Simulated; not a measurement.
# Angle-resolved view of monolayer TlF, part 2 of 2

Aim: the bands that angle-resolved photoemission would see on monolayer TlF, and the vacuum level.

DFT, PBE, plane-wave PAW, default files, scalar-relativistic (the session's first sound run).

So far, gap on the k-mesh (eV): step 2 (relaxation) 2.71.

## Step 3: Bands by layer (continued)

Maxima picked by a test of local sharpness, so broad peaks and shoulders can be missing; peaks within 0.45 eV of a curve's cut are left out. Valence peaks, by row:

| photon energy (eV) | binding energy (eV) | height (% of the maximum within 13 eV) | main shell | its share (%) |
| --- | --- | --- | --- | --- |
| 21.2 | 4.637 | 16.59 | F 2p | 80.11 |
| 21.2 | 2.187 | 100 | F 2p | 98.54 |
| 21.2 | 0.5868 | 15.45 | F 2p | 92.43 |
| 100 | 20.74 | 21.65 | F 2s | 99.43 |
| 100 | 9.587 | 100 | Tl 5d | 99.22 |
| 100 | 4.637 | 6.217 | F 2p | 91.06 |
| 100 | 2.187 | 42.26 | F 2p | 99.32 |
| 1487 | 20.74 | 9.984 | F 2s | 98.35 |
| 1487 | 9.587 | 100 | Tl 5d | 99.95 |
| 5415 | 20.74 | 5.416 | F 2s | 95.37 |
| 5415 | 9.587 | 100 | Tl 5d | 99.96 |

From the valence-band maximum. Planar mean, electrostatic potential against z:

```
z (Å)  planar mean, electrostatic potential (eV)
  0.0                                       4.87
  0.5                                       4.87
  1.0                                       4.87
  1.5                                       4.87
  2.0                                       4.87
  2.5                                       4.87
  3.0                                       4.87
  3.5                                       4.87
  4.0                                       4.87
  4.5                                       4.86
  5.0                                       4.84
  5.5                                       4.76
  6.0                                       4.41
  6.5                                       2.69
  7.0                                      -4.58
  7.5                                      -9.63
  8.0                                      -4.58
  8.5                                       2.69
  9.0                                       4.41
  9.5                                       4.76
 10.0                                       4.84
 10.5                                       4.86
 11.0                                       4.87
 11.5                                       4.87
 12.0                                       4.87
 12.5                                       4.87
 13.0                                       4.87
 13.5                                       4.87
 14.0                                       4.87
 14.5                                       4.87
```

The intensity has structure finer than the step of the table below, so its rows give means over 1 eV, whole bins alone (the curve runs from -22.6 to 1.39 eV). Peaks (eV: height): F K -2.2: 99.8; F K, E along x -2.4: 70.9; F K, E along y -4.6: 24.3, -2.4: 69.6; F K, E along z -2.1: 171.

Shapes are the site's partial DOS without matrix elements, which overweights lines from ligand s bands. Intensity against emission energy less the core level's binding energy, zero at the valence-band maximum; means over each step; values in % of the unpolarised maximum:

```csv
emission energy less the core level's binding energy (eV),F K,"F K, E along x","F K, E along y","F K, E along z"
-22,0.0168,0.0170,0.0170,0.0165
-21,0.0207,0.0219,0.0220,0.0183
-20,0.0217,0.0224,0.0225,0.0204
-19,0.0235,0.0237,0.0238,0.0229
-18,0.0267,0.0270,0.0270,0.0259
-17,0.0306,0.0311,0.0311,0.0296
-16,0.0355,0.0362,0.0363,0.0341
-15,0.0418,0.0428,0.0429,0.0397
-14,0.0502,0.0518,0.0519,0.0469
-13,0.0619,0.0645,0.0648,0.0564
-12,0.0806,0.0857,0.0862,0.0698
-11,0.140,0.160,0.161,0.0986
-10,0.971,1.27,1.30,0.351
-9,0.851,1.12,1.15,0.286
-8,0.265,0.297,0.300,0.200
-7,0.390,0.441,0.446,0.284
-6,1.22,1.59,1.62,0.456
-5,10.8,15.6,16.1,0.866
-4,13.2,18.4,18.7,2.45
-3,43.4,46.0,45.8,38.4
-2,79.0,53.3,52.1,132
-1,25.4,30.9,30.9,14.4
0,10.4,14.5,15.0,1.65
```

Broadened DOS, unweighted empty DOS against E, zero at the valence-band maximum; read off at these points:

| E (eV) | broadened DOS, unweighted empty DOS (states/eV/cell) |
| --- | --- |
| 1.750 | 2.1e-5 |
| 2.000 | 0.00134 |
| 2.250 | 0.0265 |
| 2.500 | 0.211 |
| 2.750 | 0.682 |
| 3.000 | 1.21 |
| 3.250 | 1.58 |
| 3.438 | 1.73 |
| 3.500 | 1.73 |
| 3.750 | 1.66 |
| 4.000 | 1.59 |
| 4.250 | 1.37 |
| 4.500 | 1.43 |
| 4.750 | 1.63 |
| 4.938 | 1.68 |
| 5.000 | 1.64 |
| 5.250 | 1.27 |
| 5.500 | 1.27 |
| 5.750 | 2.13 |
| 6.000 | 2.72 |
| 6.038 | 2.76 |
| 6.250 | 2.63 |
| 6.500 | 2.41 |
| 6.750 | 2.47 |
| 7.000 | 2.59 |
| 7.250 | 2.95 |

Recipe: projected DOS times atomic cross section and asymmetry factor (unpolarised light, 60° from the beam), occupied states only, Fermi edge at 300 K, a Lorentzian width of 0.05 eV growing by 0 eV per eV of binding energy, and a resolution of 0.35 eV. Each atom is damped by exp[−depth/(λ cos θ)], θ = 0° from the normal, λ from the universal curve. Curves are cut 10 eV under the photon energy, above any shell that the free atom's threshold puts out of reach, or at the lower edge of the window: 8.3 eV at 21.2 eV, 22.6 eV at 100 eV, 22.6 eV at 1486.7 eV and 22.6 eV at 5414.7 eV. Matrix elements of the solid and inelastic losses aren't modelled, nor non-dipole terms, which matter above 3 keV.

Share of each shell in the spectrum's area (%), by photon energy:

```
shell  21.2 eV  100 eV  1486.7 eV  5414.7 eV
Tl 6s      3.3     0.4        2.2        4.6
Tl 6p      2.5     0.1        0.3        0.6
Tl 5d      0.0    49.2       88.1       90.4
 F 2s      0.0     9.5        7.7        4.1
 F 2p     94.2    40.8        1.8        0.3
```

Cross sections used, in Mb an electron:

```csv
shell,21.2 eV,100 eV,1486.7 eV,5414.7 eV
Tl 6s,0.21,0.013,4.1e-4,4.6e-5
Tl 6p,0.60,0.0094,1.9e-4,2.0e-5
Tl 5d,-,0.28,0.0032,1.7e-4
F 2s,-,0.28,0.0014,4.0e-5
F 2p,2.0,0.42,1.3e-4,1.0e-6
```

Regions along c: top from 8.0 to 11.5 Å, middle from 7.0 to 8.0 Å.

States with weight above 0.08 nearest the zero at S of the zone, within the window kept, -5.0 to 5.4 eV (levels that the program groups as degenerate share a row):

```
E (eV)  weight, total  weight, top  weight, middle
 -4.98           1.00         0.20            0.58
 -2.08           1.00         0.18            0.63
 -1.98           1.00         0.05            0.90
  0.00           1.00         0.12            0.75
  3.11           1.00         0.30            0.40
  3.52           1.00         0.47            0.06
```

States with weight above 0.08 nearest the zero at Γ of the zone, within the window kept, -5.0 to 5.4 eV (levels that the program groups as degenerate share a row):

```csv
E (eV),"weight, total","weight, top","weight, middle"
-4.07,1.00,0.28,0.44
-2.66,1.00,0.06,0.87
-2.41,1.00,0.06,0.88
-2.39,1.00,0.21,0.57
2.71,1.00,0.42,0.13
4.52,1.00,0.24,0.01
```

States with weight above 0.08 nearest the zero at N of the zone, within the window kept, -5.0 to 5.4 eV (levels that the program groups as degenerate share a row):

| E (eV) | weight, total | weight, top | weight, middle |
| --- | --- | --- | --- |
| -3.27 | 1.00 | 0.08 | 0.83 |
| -3.16 | 1.00 | 0.09 | 0.82 |
| -2.41 | 1.00 | 0.27 | 0.46 |
| -2.07 | 1.00 | 0.18 | 0.63 |
| 4.99 | 1.00 | 0.47 | 0.06 |
| 5.07 | 1.00 | 0.25 | 0.49 |

States with weight above 0.08 nearest the zero at P of the zone, within the window kept, -5.0 to 5.4 eV (levels that the program groups as degenerate share a row):

```
E (eV)  weight, total  weight, top  weight, middle
 -3.27           1.00         0.08            0.83
 -3.16           1.00         0.09            0.82
 -2.41           1.00         0.27            0.46
 -2.07           1.00         0.18            0.63
  4.99           1.00         0.47            0.06
  5.07           1.00         0.25            0.49
```

The largest force component on a free atom is 0.000 eV/Å, so the atoms are at rest for these settings too.

## Step 4: With spin–orbit coupling

This step: DFT, PBE, plane-wave PAW, default files, with spin-orbit coupling.

Spin–orbit coupling splits and shifts levels of heavy atoms, so the bands are solved again with spinors.

input.yaml reads:

```yaml
crystal:
  lattice:
    - [3.7758252409, 0.0, 0.0]
    - [-0.222641726, 3.7692554851, 0.0]
    - [0.0, 0.0, 15.0]
  atoms:
    - { symbol: Tl, position: [0.5, 0.5, 0.5] }
    - { symbol: F, position: [0.0, 0.0, 0.5] }
kpoints:
  mp_grid: { grid: [8, 8, 1] }
  band_path:
    path:
      - [[0.5, 0.0, 0.0], [0.0, 0.0, 0.0], [0.5, -0.5, 0.0]]
      - [[0.5, 0.5, 0.0], [0.0, 0.0, 0.0]]
    npoints: 20
scf:
  occupations: { method: fermi_dirac, width: 0.02 }
  n_extra_bands: 16
hamiltonian:
  xc: pbe
  pseudopotentials: { kind: paw_fr }
output:
  forces: true
  write_potential: true
  volumetric_format: []
  fatbands: true
magnetization:
  noncollinear: true
  spin_orbit: true
```

Launch:

```
$ dft run input.yaml --threads 2 --pin off --max-ram 4096MiB --backend cpu --events-out ev --progress --plain --runs-dir out
```

Numbers of over 12 decimals in the logs are rounded to 6 here.

Log:

```text
[...]
non-collinear run that drives no moment, with spin-orbit: no starting moment large enough to seed its density (crystal.atoms[].spin), no starting occupations that ask for one, no magnetisation constraint and no magnetic field, so the semilocal B_xc is pinned to zero
Crystal: 2 atoms, lattice volume = 213.481 Å³
Basis set: ecut = 420 eV, 4215 PW (Γ), exchange–correlation on 54×54×216 points (8 copies of the dense FFT grid, shifted against one another)
Bands: 36, of which v1, the nominal top of the filled ones, is band 20 counted from 1 (19 counted from 0)
Symmetry: 8 space group operations + 8 with time reversal
[...]
k-points: 21 of 64
Projection manifold: j_resolved (fully-relativistic pseudo-atomic orbitals)
[...]
SCF iter   1: F=—  HF=-12290.210314 eV  |F-HF|=—  |Δ(HF+E_count)|=         —  Δρ=4.41e-2  dr2=4.87e0  dr2_m=0.00e0 (ungated)  ethr=3.10e-3  |M|=0.00e0 ∫|m|=0.00e0 μB  |m|>n=0.0e0 m-floor=0.0e0 τ_xc=0.0e0  β_m=0.30  ⟨swp⟩=7.7  Hψ=2064  notcnv=0  defer=88
[...]
spin=Noncollinear: Resta preconditioning applied to the charge; magnetization (m_x, m_y, m_z) channels mix plain (no charge-response kernel on spin).
SCF iter   2: F=—  HF=-12288.752443 eV  |F-HF|=—  |Δ(HF+E_count)|=    1.46e0  Δρ=1.09e-2  dr2=4.81e-1  dr2_m=0.00e0 (ungated)  ethr=3.10e-3  |M|=0.00e0 ∫|m|=0.00e0 μB  |m|>n=0.0e0 m-floor=0.0e0 τ_xc=0.0e0  β_m=0.34  ⟨swp⟩=2.3  Hψ=731  notcnv=0  defer=232
[...]
SCF iter   8: F=-12288.547475 eV  HF=-12288.547475 eV  |F-HF|=3.31e-8  |Δ(HF+E_count)|=   2.71e-7  Δρ=4.46e-6  dr2=3.80e-8  dr2_m=0.00e0 (ungated)  ethr=5.00e-10  |M|=0.00e0 ∫|m|=0.00e0 μB  |m|>n=0.0e0 m-floor=0.0e0 τ_xc=0.0e0  ⟨swp⟩=18.5  Hψ=3448  notcnv=0
SCF 1 converged in 8 iterations: F = -12288.547475 eV  dr2 = 3.80e-8
[...]
SCF converged after 8 iterations
Magnetization: |M| = 0.0000 μB,  M = (+0.0000, +0.0000, +0.0000) μB
Absolute magnetization: 0.0000 μB (∫|m|)
  site 0: m = (+0.0000, +0.0000, +0.0000) μB, |m| = 0.0000 μB  (R = 1.07 Å)
  site 1: m = (+0.0000, +0.0000, +0.0000) μB, |m| = 0.0000 μB  (R = 1.07 Å)
Free energy (F): -12288.547475 eV
[...]
Internal energy: -12288.547475 eV  (E = F + TS)
E sigma→0 (E₀):  -12288.547475 eV
Fermi energy:    -1.475065 eV
[...]
--- Band table (eV; the first three rows and the last of 21) ---
  k-point 0: bands = [... 16 lower, -5.2272, -5.2272, -5.2045, -5.2045, -0.1606, -0.1606, 1.7505, 1.7505, ... 12 higher]
  k-point 1: bands = [... 16 lower, -5.1591, -5.1591, -4.9555, -4.9555, -0.0844, -0.0844, 1.9067, 1.9067, ... 12 higher]
  k-point 2: bands = [... 16 lower, -5.0473, -5.0473, -4.1773, -4.1773, 0.1136, 0.1136, 2.2070, 2.2070, ... 12 higher]
  k-point 20: bands = [... 16 lower, -5.1767, -5.1767, -4.8902, -4.8902, 1.4602, 1.4602, 2.5953, 2.5953, ... 12 higher]
```

It took 51 s on 2 threads of Arm Neoverse V2, shared host; peak memory 0.77 GiB; 1.7 min of CPU time.

This step gave:

| Item | Value |
| --- | --- |
| free energy | -12288.5475 eV |
| Fermi energy | -1.475 eV |
| gap on the k-mesh | 2.640 eV |
| gap on the path | 2.640 eV |
| least direct gap on the path | 2.705 eV |
| valence top on path | 0 eV |
| ionisation potential, upper face | 4.901 eV |
| upper vacuum level less the lowest empty level (Kohn–Sham affinity) | 2.261 eV |
| ionisation potential, lower face | 4.901 eV |

Electronic bands along the path, in eV, zero at the valence-band maximum; v1 is the highest filled band, c1 the lowest empty one:

```
    point     v4     v3     v2     v1    c1    c2
        S  -1.99  -1.99   0.00   0.00  2.71  2.71
  halfway  -2.25  -2.25  -1.38  -1.38  2.91  2.91
        Γ  -2.43  -2.43  -2.40  -2.40  2.64  2.64
  halfway  -2.19  -2.19  -1.01  -1.01  3.27  3.27
        N  -2.38  -2.38  -2.09  -2.09  4.26  4.26
jump to P  -2.38  -2.38  -2.09  -2.09  4.26  4.26
  halfway  -2.15  -2.15  -0.57  -0.57  3.27  3.27
        Γ  -2.43  -2.43  -2.40  -2.40  2.64  2.64
```

The two runs compared:

```csv
quantity,this run,base run,difference
"ionisation potential, upper face (eV)",4.9005,4.8672,0.0333
upper vacuum level less the lowest empty level (Kohn–Sham affinity) (eV),2.2608,2.1537,0.107
gap on the k-mesh (eV),2.6397,2.7135,-0.0738
```

The two runs differ clearly in the upper vacuum level less the lowest empty level (Kohn–Sham affinity): 2.26 eV against 2.15 eV.

## Step 5: Constant-energy maps

This step: DFT, PBE, plane-wave PAW, default files, scalar-relativistic.

Analysers record intensity over the zone at fixed energy, so the same weights are taken on a square grid of wave vectors.

input.yaml reads:

```yaml
crystal:
  lattice:
    - [3.7758252409, 0.0, 0.0]
    - [-0.222641726, 3.7692554851, 0.0]
    - [0.0, 0.0, 15.0]
  atoms:
    - { symbol: Tl, position: [0.5, 0.5, 0.5] }
    - { symbol: F, position: [0.0, 0.0, 0.5] }
kpoints:
  mp_grid: { grid: [8, 8, 1] }
scf:
  occupations: { method: fermi_dirac, width: 0.02 }
  n_extra_bands: 8
hamiltonian:
  xc: pbe
  pseudopotentials: { kind: paw }
output:
  forces: true
  write_potential: true
  volumetric_format: []
  eigenstates:
    kpoints:
      - [0.3786267, 0.4163472, 0.0]
      - [0.4304079, 0.4132939, 0.0]
      - [0.482189, 0.4102407, 0.0]
      - [-0.4660299, 0.4071874, 0.0]
      - [-0.4142488, 0.4041341, 0.0]
      - [-0.3624677, 0.4010808, 0.0]
      # [... 305 more points ...]
      - [-0.0517811, 0.0030533, 0.0]
      - [0.0, 0.0, 0.0]
    e_range: [-3.0, 1.5]
    unfold:
      supercell_matrix: [[1, 0, 0], [0, 1, 0], [0, 0, 1]]
      layers: { axis: 3, edges: [0.233333, 0.466667, 0.533333, 0.534, 0.766667] }
```

Log:

```text
[...]
Crystal: 2 atoms, lattice volume = 213.481 Å³
Basis set: ecut = 420 eV, 4215 PW (Γ), exchange–correlation on 54×54×216 points (8 copies of the dense FFT grid, shifted against one another)
Bands: 18, of which v1, the nominal top of the filled ones, is band 10 counted from 1 (9 counted from 0)
Symmetry: 8 space group operations
[...]
k-points: 21 of 64
[...]
SCF iter   1: F=—  HF=-12252.896805 eV  |F-HF|=—  |Δ(HF+E_count)|=         —  Δρ=1.37e-3  dr2=1.96e-3  ethr=1.77e-3  ⟨swp⟩=6.2  Hψ=1959  notcnv=0
[...]
SCF iter   6: F=-12252.897178 eV  HF=-12252.897178 eV  |F-HF|=3.71e-9  |Δ(HF+E_count)|=   1.53e-7  Δρ=8.42e-7  dr2=1.03e-9  ethr=5.00e-10  ⟨swp⟩=13.4  Hψ=2643  notcnv=0
SCF 1 converged in 6 iterations: F = -12252.897178 eV  dr2 = 1.03e-9
[...]
SCF converged after 6 iterations
Free energy (F): -12252.897178 eV
[...]
Internal energy: -12252.897178 eV  (E = F + TS)
E sigma→0 (E₀):  -12252.897178 eV
Fermi energy:    -1.406902 eV
[...]
--- Band table (eV; the first three rows and the last of 21) ---
  k-point 0: bands = [... 6 lower, -6.8357, -5.4288, -5.1812, -5.1565, -0.0566, 1.7462, 2.9100, 3.0040, ... 4 higher]
  k-point 1: bands = [... 6 lower, -7.0773, -5.2281, -5.1114, -4.9112, 0.0296, 1.9027, 3.0508, 3.1459, ... 4 higher]
  k-point 2: bands = [... 6 lower, -7.4380, -5.0160, -5.0020, -4.1333, 0.2709, 2.2475, 2.8480, 3.4525, ... 4 higher]
  k-point 20: bands = [... 6 lower, -6.0380, -5.9268, -5.1822, -4.8431, 2.2148, 2.2984, 2.9663, 5.6777, ... 4 higher]
```

It took 19 s on 2 threads; peak memory 0.82 GiB; 38 s of CPU time.

This step gave:

* free energy: -12252.8972 eV
* Fermi energy: -1.407 eV
* gap on the k-mesh: 2.714 eV
* ionisation potential, upper face: 4.867 eV
* upper vacuum level less the lowest empty level (Kohn–Sham affinity): 2.154 eV
* ionisation potential, lower face: 4.867 eV

A(k, E = -0.30 eV), top over kx and ky. Zero: valence-band maximum; centre [0, 0, 0]; axes [1, 0, 0], [0, 1, 0].

Ten even steps from '0' (0.000 eV⁻¹) to '9' (0.810 eV⁻¹):
```
0000000012310000000000000
0000000009111280000000000
0000000009000016000000000
0000000003200008000000000
0000000000295349100000000
0000000000000001000000000
0000000000000000000000000
0000000000000000000000000
0000000000000000000132100
1210000000000000000151420
5329000000000000000120070
4101300000000000000030010
1000800000000000000080001
0100300000000000000031014
0700210000000000000009235
0241510000000000000000121
0012310000000000000000000
0000000000000000000000000
0000000000000000000000000
0000000001000000000000000
0000000019435920000000000
0000000008000023000000000
0000000006100009000000000
0000000000821119000000000
0000000000000132100000000
```
Columns: kx (Å⁻¹) from -1.03 to 1.03; rows upwards: ky (Å⁻¹) from -1.03 to 1.03.

A(k, E = -0.80 eV), top over kx and ky. Zero: valence-band maximum; centre [0, 0, 0]; axes [1, 0, 0], [0, 1, 0].

Ten even steps from '_' (0.000 eV⁻¹) to '@' (0.902 eV⁻¹):
```
____________##__________________##________________
______________..________________....______________
______________@@__________________::______________
______________..__________________##______________
________________::__________________::____________
________________%%..________________::..__________
________________......__..==::________..%%________
**..__________________________++..__________::@@++
____::@@**::____________________::..____________::
__________**..____________________==______________
__________..________________________::____________
____________________________________--____________
__________________________________________________
____________--____________________________________
____________::________________________..__________
______________==____________________..**__________
::____________..::____________________::**@@::____
++@@::__________..++__________________________..**
________%%..________::==..__......________________
__________..::________________..%%________________
____________::__________________::________________
______________##__________________..______________
______________::__________________@@______________
______________....________________..______________
________________##__________________##____________
```
Columns: kx (Å⁻¹) from -1.03 to 1.03; rows upwards: ky (Å⁻¹) from -1.03 to 1.03.

Levels are drawn here with a half width of 0.05 eV, so heights of A(k,E) don't compare between steps with other widths.

In the map at -0.30 eV the intensity peaks 0.79 Å⁻¹ from the map's centre (the map runs past the first zone), and 7 % of the points pass 30 % of that peak; the grid step of 0.09 Å⁻¹ is coarse against sharp contours.

## Step 6: Outcome

```
ionisation potential          : 4.87 eV
electron affinity (Kohn–Sham) : 2.15 eV
```

In words: The valence top of monolayer TlF lies 4.87 eV below the vacuum and the lowest empty level 2.15 eV without spin–orbit coupling (4.90 and 2.26 eV with it). The gap on the path is indirect, from S to Γ; with spin–orbit coupling it is indirect, from S to Γ, 2.64 eV. At 1486.7 eV the valence spectrum has its highest listed peak within 13 eV at 9.6 eV (Tl 5d). The shell named is the one with most of the intensity, cross sections included, not always the one with most states there. With spin-orbit coupling on, the ionisation potential moves from 4.87 to 4.90 eV. The in-plane lattice is the parent's, not this functional's own, and band edges are sensitive to such strain. Semilocal functionals put filled localised shells such as Tl 5d too near the top of the filled states. Runs of this task that aren't shown: a run on the same cell and settings as one shown. The affinity uses the Kohn–Sham gap, which is too small, so the true affinity is lower and the true ionisation potential usually higher.

[Logs are printed without paths, hosts, clocks, repeated set-up lines and the standing remarks that a program may print on its own settings, such as how far it seeks lower states.]

[Hosts, paths, dates, database ids (printed as entryN), source tags and the programs' standing remarks are cut or masked in the printed files.]

[Maps of the electrostatic potential energy from the program leave out the sawtooth potential of an applied field or a dipole correction, so their vacuum need not be flat; work functions include it.]
